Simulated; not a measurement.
## Bi2Te3 (Tellurobismuthite): the band gap under zero-point and thermal motion

Wanted: the zero-point renormalisation and temperature dependence of the gap of Bi2Te3 (Tellurobismuthite). The cell was relaxed beforehand at this level; its volume lies 0.9 % under that of the starting entry.

Main program and level: unnamed code; DFT PBEsol, scalar-relativistic, plane waves, PAW.

**Measured values to reproduce.**

For Bi2Te3, rhombohedral tetradymite (crushed melt-grown single crystal, 300 K), “Unusual non saturating Giant Magneto-resistance in single crystalline Bi2Te3 topological insulator” (2016, arxiv:1611.02859) gives, by powder XRD, Rietveld refinement: lattice constant a (a, hexagonal setting) 4.3866 ± 0.0002 Å; lattice constant c (c, hexagonal setting) 30.4978 ± 0.0013 Å.

“Metavalently bonded tellurides: the essence of improved thermoelectric performance in elemental Te” (2024, pmc:11014947) reports for Bi2Te3, rhombohedral, by FTIR optical absorption (individual Bi2Te3, 300 K): band gap (indirect optical gap from Tauc plot) 0.14 eV [Tauc-plot optical gap of a polycrystalline sample; carrier density not given …].

This is a report of a sequence of runs, with most program output left out.

In doubt: the program warns that the response may not be converged on this k-mesh (step 4), which bears on dielectric and field responses.

### Step 1. The starting structure

It takes space group R-3m (No. 166, trigonal). The conventional cell has a = 4.382 Å, b = 4.382 Å, c = 30.309 Å, α = 90.00°, β = 90.00°, γ = 120.00°. Bi has 6 Te at 3.06 to 3.23 Å nearest. Nearest to Te lie 6 Bi at 3.23 Å. Nearest to Te lie 3 Bi at 3.06 Å. Farther neighbours and most contacts between anions are not listed.

### Step 2. Tight relaxation

The runs that follow take small differences, which need a base closer to rest than an ordinary relaxation gives.

input.yaml reads:

```yaml
crystal:
  lattice:
    - [2.190834247, 1.2648787422, 10.1028720451]
    - [-2.190834247, 1.2648787422, 10.1028720451]
    - [0.0, -2.5297574845, 10.1028720451]
  atoms:
    - { symbol: Bi, position: [0.3998552439, 0.3998552439, 0.3998552439] }
    - { symbol: Bi, position: [0.6001447561, 0.6001447561, 0.6001447561] }
    - { symbol: Te, position: [1.0, 0.0, 0.0] }
    - { symbol: Te, position: [0.2099732729, 0.2099732729, 0.2099732729] }
    - { symbol: Te, position: [0.7900267271, 0.7900267271, 0.7900267271] }
kpoints:
  mp_grid: { grid: [9, 9, 9] }
hamiltonian:
  xc: pbesol
scf:
  occupations: { method: gaussian, width: 0.01 }
output:
  forces: true
  stress: true
  eigenvalues: true
relax:
  adjacent_minimum: "off"
  f_tol: 0.001
  max_steps: 60
  cell: { stress_tol: 0.01 }
```

On the command line:

```console
$ dft run input.yaml --threads 16 --pin off --max-ram 61440MiB --backend cuda --events-out ev --progress --plain --runs-dir out
```

Wall time 4.6 s (1 × NVIDIA GB200 with 16 threads of Arm Neoverse V2, shared host); peak memory 1.1 GiB; 11 s of CPU time.

Little changed from the start: no atom moved by 0.005 Å and no cell edge by 0.1 %.

This step gave:

- free energy: -45189.6585 eV
- pressure: 9.89e-4 GPa
- energy per atom: -9037.9317 eV
- volume per atom: 33.58 Å³
- VBM k: 0, 0, 0
- CBM k: 0, 0, 0
- gap on the ground-state mesh: 0.2140 eV
- direct gap on the ground-state mesh: 0.2140 eV

### Step 3. Effective masses

The curvature is taken from levels at small steps around each extremum, in 13 directions and at two step lengths.

input.yaml reads:

```yaml
crystal:
  lattice:
    - [2.190664014, 1.2647804581, 10.1004642698]
    - [-2.190664014, 1.2647804581, 10.1004642698]
    - [0.0, -2.5295609163, 10.1004642698]
  atoms:
    - { symbol: Bi, position: [0.3998647033, 0.3998647033, 0.3998647033] }
    - { symbol: Bi, position: [0.6001352967, 0.6001352967, 0.6001352967] }
    - { symbol: Te, position: [1.0, 0.0, 0.0] }
    - { symbol: Te, position: [0.2099484245, 0.2099484245, 0.2099484245] }
    - { symbol: Te, position: [0.7900515755, 0.7900515755, 0.7900515755] }
kpoints:
  mp_grid: { grid: [9, 9, 9] }
hamiltonian:
  xc: pbesol
scf:
  occupations: { method: gaussian, width: 0.01 }
  n_extra_bands: 11
output:
  eigenvalues: true
  eigenstates:
    kpoints:
      - [0.0, 0.0, 0.0]
      - [0.00278924, -0.00278924, 0.0]
      - [0.001610368, 0.001610368, -0.003220737]
      - [0.012860311, 0.012860311, 0.012860311]
      - [0.003110993, -0.000833588, -0.002277405]
      - [0.000833588, -0.003110993, 0.002277405]
      - [0.011065903, 0.007121322, 0.009093613]
      - [-0.007121322, -0.011065903, -0.009093613]
      [... 257 more points cut here ...]
checkpoint:
  read: start.run
  write: ck
  compress: false
  write_wavefunctions: false
  write_every: 100000
```

It took 2.5 s on 1 × NVIDIA GB200 with 16 threads; peak memory 1.3 GiB.

This step gave:

```
gap                             : 0.214 eV
least direct gap at the extrema : 0.214 eV
```

Principal masses from central differences at 0.008 and 0.03 1/Å; none where several bands meet, where no mass tensor could be fitted or where the gap at the point is too small for a parabola; further search points (duplicates, points on the flank of a listed extremum, points without a mass tensor) are left out. Band extrema:

```
      band             point      k1      k2      k3  valleys in the zone  degeneracy  E - E_VBM (eV)  direct gap there (eV)  m1 (m_e)  m2 (m_e)  m3 (m_e)  DOS mass of one valley (m_e)  conductivity mass (m_e)  non-parabolicity (1/eV)
conduction           (0,0,0)       0       0       0                    1           1           0.214                  0.214    0.0692    0.0692     0.113                        0.0814                   0.0794                      3.9
conduction        (0,0,-0.5)       0       0    -0.5                    3           1          0.5475                  1.053    0.0632     0.101      1.91                          0.23                    0.114                      1.4
   valence           (0,0,0)       0       0       0                    1           1               0                  0.214    0.0544    0.0544      0.12                        0.0709                   0.0665                      3.5
   valence  (0.31,0.39,0.39)  0.3096  0.3894  0.3894                    6           1         -0.1087                 0.5872    0.0825     0.102     0.252                         0.128                    0.116                      2.1
```

Cartesian directions of the cell. Directional masses, by row:

| band | point | branch from the edge | offset from the edge (eV) | m along 100 (m_e) | m along 010 (m_e) | m along 001 (m_e) | m along 110 (m_e) | m along 101 (m_e) | m along 011 (m_e) | m along 111 (m_e) |
| --- | --- | --- | --- | --- | --- | --- | --- | --- | --- | --- |
| conduction | (0,0,0) | 1 | 0 | 0.069 | 0.069 | 0.111 | 0.069 | 0.086 | 0.0865 | 0.0792 |
| conduction | (0,0,-0.5) | 1 | 0 | 0.0631 | 1.43 | 0.103 | 0.121 | 0.0785 | 0.257 | 0.127 |
| valence | (0,0,0) | 1 | 0 | 0.0543 | 0.0543 | 0.119 | 0.0543 | 0.0751 | 0.0754 | 0.0664 |
| valence | (0.31,0.39,0.39) | 1 | 0 | 0.1 | 0.0876 | 0.223 | 0.105 | 0.116 | 0.114 | 0.107 |

The refined gap is 0.214 eV, within a few meV of the value on the ground-state mesh. Spin–orbit coupling is left out, and with these heavy atoms it can move the edges and change the masses.

### Step 4. Linear response at Γ

Polar scattering is set by the two dielectric constants and the longitudinal optical modes, which linear response at the zone centre gives.

input.yaml, the sections that differ from step 3:

```yaml
scf:
  occupations: { method: fixed }
output:
  eigenvalues: true
phonons:
  method: dfpt
  dielectric: true
  rigid_motions: translations
# crystal, kpoints, hamiltonian: as in step 3
# checkpoint: removed
```

Run time: 49 s. Hardware: 1 × NVIDIA GB200 with 16 threads; peak memory 10 GiB; 6.7 min of CPU time.

Numbers from this step:

```yaml
point_group: -3m
```

ε∞:

```
43.72  0.00  0.00
 0.00 43.72  0.00
 0.00  0.00 34.28
```

ε₀ (ions relaxed, fixed cell):

```
119.7   0.0   0.0
  0.0 119.7   0.0
  0.0   0.0  45.6
```

Born charge (rows field, columns displacement) (e), principal values of the symmetric part by kind of site:

| atom | atoms with these values | low | middle | high | mean |
| --- | --- | --- | --- | --- | --- |
| Bi1 | 2 | 4.24 | 7.90 | 7.90 | 6.68 |
| Te3 | 1 | -6.62 | -6.62 | -5.93 | -6.39 |
| Te4 | 2 | -4.59 | -4.59 | -1.28 | -3.49 |

In full for Te4:

```
-4.59  0.00  0.00
 0.00 -4.59  0.00
 0.00  0.00 -1.28
```

Transverse modes. Lines of the infrared spectrum (strongest = 100):

| position (cm⁻¹) | label | IR intensity ((D/A)^2/amu), degenerate modes summed, relative |
| --- | --- | --- |
| 41 | Eg | 0.0 |
| 61 | A1g | 0.0 |
| 69 | Eu | 100 |
| 100 | Eu | 3.9 |
| 104 | A2u | 13 |
| 110 | Eg | 0.0 |
| 128 | A2u | 6.8 |
| 139 | A1g | 0.0 |

No LO-TO term; unit eigenvectors of the mass-weighted matrix. The modes at Γ (shares of kinetic energy by element, %):

| mode | frequency (cm⁻¹) | symmetry | Bi % | Te % |
| --- | --- | --- | --- | --- |
| 1 | 0.0 | - | 52 | 48 |
| 2 | 0.0 | - | 52 | 48 |
| 3 | 0.0 | - | 52 | 48 |
| 4 | 40.7 | Eg | 72 | 28 |
| 5 | 40.7 | Eg | 72 | 28 |
| 6 | 61.0 | A1g | 53 | 47 |
| 7 | 69.3 | Eu | 43 | 57 |
| 8 | 69.3 | Eu | 43 | 57 |
| 9 | 99.6 | Eu | 5 | 95 |
| 10 | 99.6 | Eu | 5 | 95 |
| 11 | 103.5 | A2u | 8 | 92 |
| 12 | 109.9 | Eg | 28 | 72 |
| 13 | 109.9 | Eg | 28 | 72 |
| 14 | 128.5 | A2u | 40 | 60 |
| 15 | 138.6 | A1g | 47 | 53 |

Displacements in mode 4 (40.7 cm⁻¹), the largest set to 1:
```
Bi1 -0.85 -1.00  0.00
Bi2  0.85  1.00  0.00
Te3  0.00  0.00  0.00
Te4  0.68  0.80  0.00
Te5 -0.68 -0.80  0.00
```

Displacements in mode 15 (138.6 cm⁻¹), the largest set to 1:
```
Bi1  0.00  0.00 -0.73
Bi2  0.00  0.00  0.73
Te3  0.00  0.00  0.00
Te4  0.00  0.00 -1.00
Te5  0.00  0.00  1.00
```

The ions raise the dielectric constant from 40.6 to 95.0, as means over the axes. At Γ itself the modes leave out the LO-TO term; with it the longitudinal polar modes lie above their transverse partners. The program warns that the force constants are not converged on this k-mesh, which bears on the modes and on the static constant.

### Step 5. Phonons, k-mesh 10×10×10, q mesh 2×2×2

input.yaml, the sections that differ from step 4:

```yaml
kpoints:
  mp_grid: { grid: [10, 10, 10] }
phonons:
  method: dfpt
  qmesh: [2, 2, 2]
  temperatures: { t_max: 1000, t_step: 50 }
  qpath:
    path:
      - [[0.0, 0.0, 0.0], [0.5, 0.0, 0.0], [0.5, 0.17712004, -0.17712004]]
      - [[0.82287996, 0.5, 0.17712004], [0.5, 0.5, 0.5], [0.0, 0.0, 0.0], [0.33856002, 0.0, -0.33856002]]
      - [[0.66143998, 0.33856002, 0.0], [0.5, 0.5, 0.0], [0.66143998, 0.66143998, 0.17712004], [0.5, 0.5, 0.5]]
    npoints: 10
# crystal, hamiltonian, scf, output: as in step 4
```

The job ended after 71 s (1 × NVIDIA GB200 with 16 threads; peak memory 9 GiB).

Numbers from this step:

| Quantity | Value |
| --- | --- |
| free energy | -45189.6582 eV |
| energy per atom | -9037.9316 eV |
| ε static absent | rigid_motions_undeclared |
| lowest frequency on the path | 0 cm⁻¹ |
| zero point energy | 0.07564 eV/cell |
| unstable on mesh | no |
| share of imaginary modes | 0 |
| highest frequency on the path or at a solved wavevector | 141.9 cm⁻¹ |
| mean frequency | 81.3 cm⁻¹ |
| mean sound speed | 2.01 km/s |
| Debye temperature (second moment) | 161 K, from the second moment of the spectrum |
| logarithmic mean frequency | 74.8 cm⁻¹ |
| gap on the ground-state mesh | 0.2136 eV |
| direct gap on the ground-state mesh | 0.2136 eV |

LO-TO term included. Phonon branches along the path, in cm⁻¹:

```
    point  branch 1  branch 2  branch 3  branch 4  branch 12  branch 13  branch 14  branch 15
        Γ         0         0         0        41        110        117        129        138
  halfway        35        37        42        46        108        115        123        127
        L        32        35        52        54        103        106        115        126
  halfway        37        46        49        52        104        106        113        120
       B1        42        44        52        52        104        106        112        113
jump to B        42        44        52        52        104        106        112        113
  halfway        38        41        46        46        113        116        122        125
        Z        19        19        28        37        105        113        139        142
  halfway        14        14        18        39        109        113        138        140
        Γ         0         0         0        41        110        112        137        138
  halfway        36        42        45        48        110        114        121        122
        X        42        44        51        52        104        106        112        113
jump to Q        42        44        51        52        104        106        112        113
  halfway        37        45        51        52        105        105        114        121
        F        35        38        49        52        106        106        117        126
  halfway        35        38        49        51        106        106        117        126
       P1        34        37        50        51        105        106        116        126
  halfway        35        36        43        43        113        114        125        129
        Z        19        19        28        37        105        113        139        142
```

Tetrahedra on 16 16 16, mean over bins of 2 cm⁻¹. Phonon density of states against wavenumber; read off at these points:

```csv
wavenumber (cm⁻¹),phonon density of states (1/cm⁻¹/cell)
1.0,2.0e-5
7.0,7.2e-4
15.0,0.00512
21.0,0.0134
29.0,0.0272
35.0,0.141
39.0,0.234
41.0,0.190
49.0,0.229
51.0,0.261
55.0,0.213
61.0,0.0223
69.0,0.152
75.0,0.0148
83.0,0.102
85.0,0.258
89.0,0.134
95.0,0.193
99.0,0.325
103.0,0.345
109.0,0.146
115.0,0.199
123.0,0.0959
129.0,0.0465
137.0,0.0168
143.0,0
```

The highest branch reaches 142 cm⁻¹ on this path, at Z. No branch goes imaginary on this path.

### Step 6. The crystal at rest, 40 atoms

The undisplaced cell with the same mesh and settings, so that errors cancel in the differences.

System of this step: Bi2Te3 (Tellurobismuthite). It takes space group R-3m (No. 166, trigonal). The conventional cell has a = 4.381 Å, b = 4.381 Å, c = 30.301 Å, α = 90.00°, β = 90.00°, γ = 120.00°. Bi has 6 Te at 3.06 to 3.23 Å nearest. Te has 6 Bi at 3.23 Å nearest. Nearest to Te lie 3 Bi at 3.06 Å. Farther neighbours and most contacts between anions are not listed.

input.yaml reads:

```yaml
crystal:
  lattice:
    - [4.3813280279, 2.5295609163, 20.2009285396]
    - [-4.3813280279, 2.5295609163, 20.2009285396]
    - [0.0, -5.0591218327, 20.2009285396]
  atoms:
    - { symbol: Bi, position: [0.1999323516, 0.1999323516, 0.1999323516] }
    - { symbol: Bi, position: [0.6999323516, 0.1999323516, 0.1999323516] }
    - { symbol: Bi, position: [0.1999323516, 0.6999323516, 0.1999323516] }
    - { symbol: Bi, position: [0.6999323516, 0.6999323516, 0.1999323516] }
    - { symbol: Bi, position: [0.1999323516, 0.1999323516, 0.6999323516] }
    - { symbol: Bi, position: [0.6999323516, 0.1999323516, 0.6999323516] }
    - { symbol: Bi, position: [0.1999323516, 0.6999323516, 0.6999323516] }
    - { symbol: Bi, position: [0.6999323516, 0.6999323516, 0.6999323516] }
[... 28 atom lines left out ...]
    - { symbol: Te, position: [0.3950257878, 0.3950257878, 0.8950257878] }
    - { symbol: Te, position: [0.8950257878, 0.3950257878, 0.8950257878] }
    - { symbol: Te, position: [0.3950257878, 0.8950257878, 0.8950257878] }
    - { symbol: Te, position: [0.8950257878, 0.8950257878, 0.8950257878] }
kpoints:
  mp_grid: { grid: [2, 2, 2] }
hamiltonian:
  xc: pbesol
scf:
  occupations: { method: gaussian, width: 0.01 }
  n_extra_bands: 10
output:
  stress: true
  eigenvalues: true
  eigenstates: { kpoints: [[0.0, 0.0, 0.0], [0.0, 0.0, 0.0]] }
```

The job ended after 2.2 s (1 × NVIDIA GB200 with 16 threads; peak memory 1.5 GiB; 4.8 s of CPU time).

Numbers from this step:

```
free energy     : -361517.2952 eV
pressure        : -0.05326 GPa
energy per atom : -9037.9324 eV
```

From the run's Fermi level; bands 1 to 312 are filled. Levels at the listed points:

```csv
k1,k2,k3,band 310 (eV),band 311 (eV),band 312 (eV),band 313 (eV),band 314 (eV),band 315 (eV)
0,0,0,-0.6159,-0.5445,-0.1117,0.1117,0.4421,0.4421
0,0,0,-0.6159,-0.5445,-0.1117,0.1117,0.4421,0.4421
```

The run ends at a pressure of -0.05 GPa.

### Step 7. Displaced supercell, sign 1

All modes are displaced at once by their r.m.s. amplitudes at 0 K with random signs.

input.yaml reads:

```yaml
crystal:
  lattice:
    - [4.3813280279, 2.5295609163, 20.2009285396]
    - [-4.3813280279, 2.5295609163, 20.2009285396]
    - [0.0, -5.0591218327, 20.2009285396]
  atoms:
    - { symbol: Bi, position: [0.2071319713, 0.197739752, 0.1963335352] }
    - { symbol: Bi, position: [0.705143298, 0.1949647417, 0.2017576194] }
    - { symbol: Bi, position: [0.2038496699, 0.689979944, 0.2059804981] }
    - { symbol: Bi, position: [0.6955583539, 0.7014230397, 0.2030300299] }
    - { symbol: Bi, position: [0.1981605437, 0.2027432122, 0.7036922431] }
    - { symbol: Bi, position: [0.6970892536, 0.2091474501, 0.6936248789] }
    - { symbol: Bi, position: [0.1971083918, 0.7017155394, 0.6967966545] }
    - { symbol: Bi, position: [0.7028537208, 0.6996897514, 0.697902921] }
[... 28 atom lines left out ...]
    - { symbol: Te, position: [0.4012056173, 0.4007568071, 0.8859374503] }
    - { symbol: Te, position: [0.8957129219, 0.3850644719, 0.9028134821] }
    - { symbol: Te, position: [0.3883091668, 0.8905974104, 0.9044831252] }
    - { symbol: Te, position: [0.8895106727, 0.8907282868, 0.8988745131] }
kpoints:
  mp_grid: { grid: [2, 2, 2] }
hamiltonian:
  xc: pbesol
scf:
  occupations: { method: gaussian, width: 0.01 }
  n_extra_bands: 10
output:
  stress: true
  eigenvalues: true
  eigenstates: { kpoints: [[0.0, 0.0, 0.0], [0.0, 0.0, 0.0]] }
```

Elapsed: 3.7 s, on 1 × NVIDIA GB200 with 16 threads; peak memory 1.5 GiB.

Numbers from this step:

```yaml
free_energy: -361516.9921 eV
pressure: 0.08152 GPa
energy_per_atom: -9037.9248 eV
```

From the run's Fermi level; bands 1 to 312 are filled. Levels at the listed points:

```
k1  k2  k3  band 310 (eV)  band 311 (eV)  band 312 (eV)  band 313 (eV)  band 314 (eV)  band 315 (eV)
 0   0   0        -0.6015        -0.5142        -0.1137         0.1137         0.4185         0.4224
 0   0   0        -0.6015        -0.5142        -0.1137         0.1137         0.4185         0.4224
```

The run ends at a pressure of 0.08 GPa.

### Step 8. Displaced supercell, sign -1

The mirror configuration, which cancels the odd orders.

input.yaml reads:

```yaml
crystal:
  lattice:
    - [4.3813280279, 2.5295609163, 20.2009285396]
    - [-4.3813280279, 2.5295609163, 20.2009285396]
    - [0.0, -5.0591218327, 20.2009285396]
  atoms:
    - { symbol: Bi, position: [0.192732732, 0.2021249513, 0.2035311681] }
    - { symbol: Bi, position: [0.6947214053, 0.2048999616, 0.1981070839] }
    - { symbol: Bi, position: [0.1960150334, 0.7098847593, 0.1938842052] }
    - { symbol: Bi, position: [0.7043063494, 0.6984416636, 0.1968346734] }
    - { symbol: Bi, position: [0.2017041596, 0.1971214911, 0.6961724602] }
    - { symbol: Bi, position: [0.7027754497, 0.1907172532, 0.7062398244] }
    - { symbol: Bi, position: [0.2027563115, 0.6981491639, 0.7030680488] }
    - { symbol: Bi, position: [0.6970109825, 0.7001749519, 0.7019617823] }
[... 28 atom lines left out ...]
    - { symbol: Te, position: [0.3888459582, 0.3892947684, 0.9041141252] }
    - { symbol: Te, position: [0.8943386536, 0.4049871036, 0.8872380934] }
    - { symbol: Te, position: [0.4017424087, 0.8994541651, 0.8855684503] }
    - { symbol: Te, position: [0.9005409028, 0.8993232887, 0.8911770624] }
kpoints:
  mp_grid: { grid: [2, 2, 2] }
hamiltonian:
  xc: pbesol
scf:
  occupations: { method: gaussian, width: 0.01 }
  n_extra_bands: 10
output:
  stress: true
  eigenvalues: true
  eigenstates: { kpoints: [[0.0, 0.0, 0.0], [0.0, 0.0, 0.0]] }
```

Run time: 3.4 s. Hardware: 1 × NVIDIA GB200 with 16 threads; peak memory 1.6 GiB; 8.9 s of CPU time.

This step gave:

```
free energy     : -361517.0101 eV
pressure        : 0.03211 GPa
energy per atom : -9037.9253 eV
```

From the run's Fermi level; bands 1 to 312 are filled. Levels at the listed points:

```
k1  k2  k3  band 310 (eV)  band 311 (eV)  band 312 (eV)  band 313 (eV)  band 314 (eV)  band 315 (eV)
 0   0   0        -0.5985        -0.5417        -0.1203         0.1203         0.4338         0.4357
 0   0   0        -0.5985        -0.5417        -0.1203         0.1203         0.4338         0.4357
```

The run ends at a pressure of 0.03 GPa.

(Continued in part 2 of 3.)

[Launcher and loader lines and one remark on files are left out of these logs.]

[Logs are printed without paths, hosts, clocks, repeated set-up lines and the standing remarks that a program may print on its own settings, such as how far it seeks lower states.]

[Hosts, paths, dates, database ids (printed as entryN), source tags and the programs' standing remarks are cut or masked in the printed files.]
